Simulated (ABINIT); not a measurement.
Planning a run of ABINIT 10.8.3 on GaS (P6_3/mmc). The input:

```
acell 3*1.0 Angstrom
rprim 
  3.585000000019 -0.000000000004 0.000000000000
  -1.792500000006 3.104701072586 0.000000000000
  0.000000000000 0.000000000000 15.500000000000
ntypat 2
znucl 31 16
natom 8
typat 1 1 1 1 2 2 2 2
xred 
  0.333333333333 0.666666666667 0.170000000000
  0.666666666667 0.333333333333 0.670000000000
  0.333333333333 0.666666666667 0.330000000000
  0.666666666667 0.333333333333 0.830000000000
  0.333333333333 0.666666666667 0.600000000000
  0.666666666667 0.333333333333 0.100000000000
  0.333333333333 0.666666666667 0.900000000000
  0.666666666667 0.333333333333 0.400000000000
pp_dirpath "pseudos"
pseudos "Ga.upf, S.upf"
ecut 45
iscf -2
irdden 1
kptopt 0
nkpt 39
kpt 
  0.00000000 0.00000000 0.00000000
  0.12500000 0.00000000 0.00000000
  0.25000000 0.00000000 0.00000000
  0.37500000 0.00000000 0.00000000
  0.50000000 0.00000000 0.00000000
  0.45833333 0.08333333 0.00000000
  0.41666666 0.16666666 0.00000000
  0.37500000 0.25000000 0.00000000
  0.33333333 0.33333333 0.00000000
  0.25000000 0.25000000 0.00000000
  0.16666666 0.16666666 0.00000000
  0.08333333 0.08333333 0.00000000
  0.00000000 0.00000000 0.00000000
  0.00000000 0.00000000 0.12500000
  0.00000000 0.00000000 0.25000000
  0.00000000 0.00000000 0.37500000
  0.00000000 0.00000000 0.50000000
  0.12500000 0.00000000 0.50000000
  0.25000000 0.00000000 0.50000000
  0.37500000 0.00000000 0.50000000
  0.50000000 0.00000000 0.50000000
  0.45833333 0.08333333 0.50000000
  0.41666666 0.16666666 0.50000000
  0.37500000 0.25000000 0.50000000
  0.33333333 0.33333333 0.50000000
  0.25000000 0.25000000 0.50000000
  0.16666666 0.16666666 0.50000000
  0.08333333 0.08333333 0.50000000
  0.00000000 0.00000000 0.50000000
  0.50000000 0.00000000 0.50000000
  0.50000000 0.00000000 0.37500000
  0.50000000 0.00000000 0.25000000
  0.50000000 0.00000000 0.12500000
  0.50000000 0.00000000 0.00000000
  0.33333333 0.33333333 0.50000000
  0.33333333 0.33333333 0.37500000
  0.33333333 0.33333333 0.25000000
  0.33333333 0.33333333 0.12500000
  0.33333333 0.33333333 0.00000000
istwfk *1
nband 61
nbdbuf 2
tolwfr 1e-08
nstep 40
prtwf 0
prtvol 0
indata_prefix "in"
outdata_prefix "out"
tmpdata_prefix "tmp"
```

```sh
OMP_NUM_THREADS=1 mpirun -n 8 abinit run.abi > log
```

Q: Estimate wall time and host memory on 8 MPI ranks of Intel Xeon Platinum 8259CL at 2.50GHz (Skylake/Cascade Lake), shared host.

It took 5.1 min; on shared hardware allow 2.6 min to 10 min. Peak host memory was 1.6 GiB.

[Paths, hosts, dates, memory and timing lines, banners, echoed tables and standing remarks are left out of the program output.]

[Logs are printed without paths, hosts, clocks, repeated set-up lines and the standing remarks that a program may print on its own settings, such as how far it seeks lower states.]

[Runs of the session that timed out or met a known fault of the program may be left out.]

[Hosts, paths, dates, database ids (printed as entryN), source tags and the programs' standing remarks are cut or masked in the printed files.]

[G0W0 gaps are taken among the corrected bands and points alone; a level outside them can change the order at an edge.]

[Where the unnamed code stands beside ABINIT at settings called matched, ABINIT's density can come from a denser mesh and the files from another edition; pairs whose starting gaps differed by over 0.03 eV were left out, so agreement reads better than it is.]
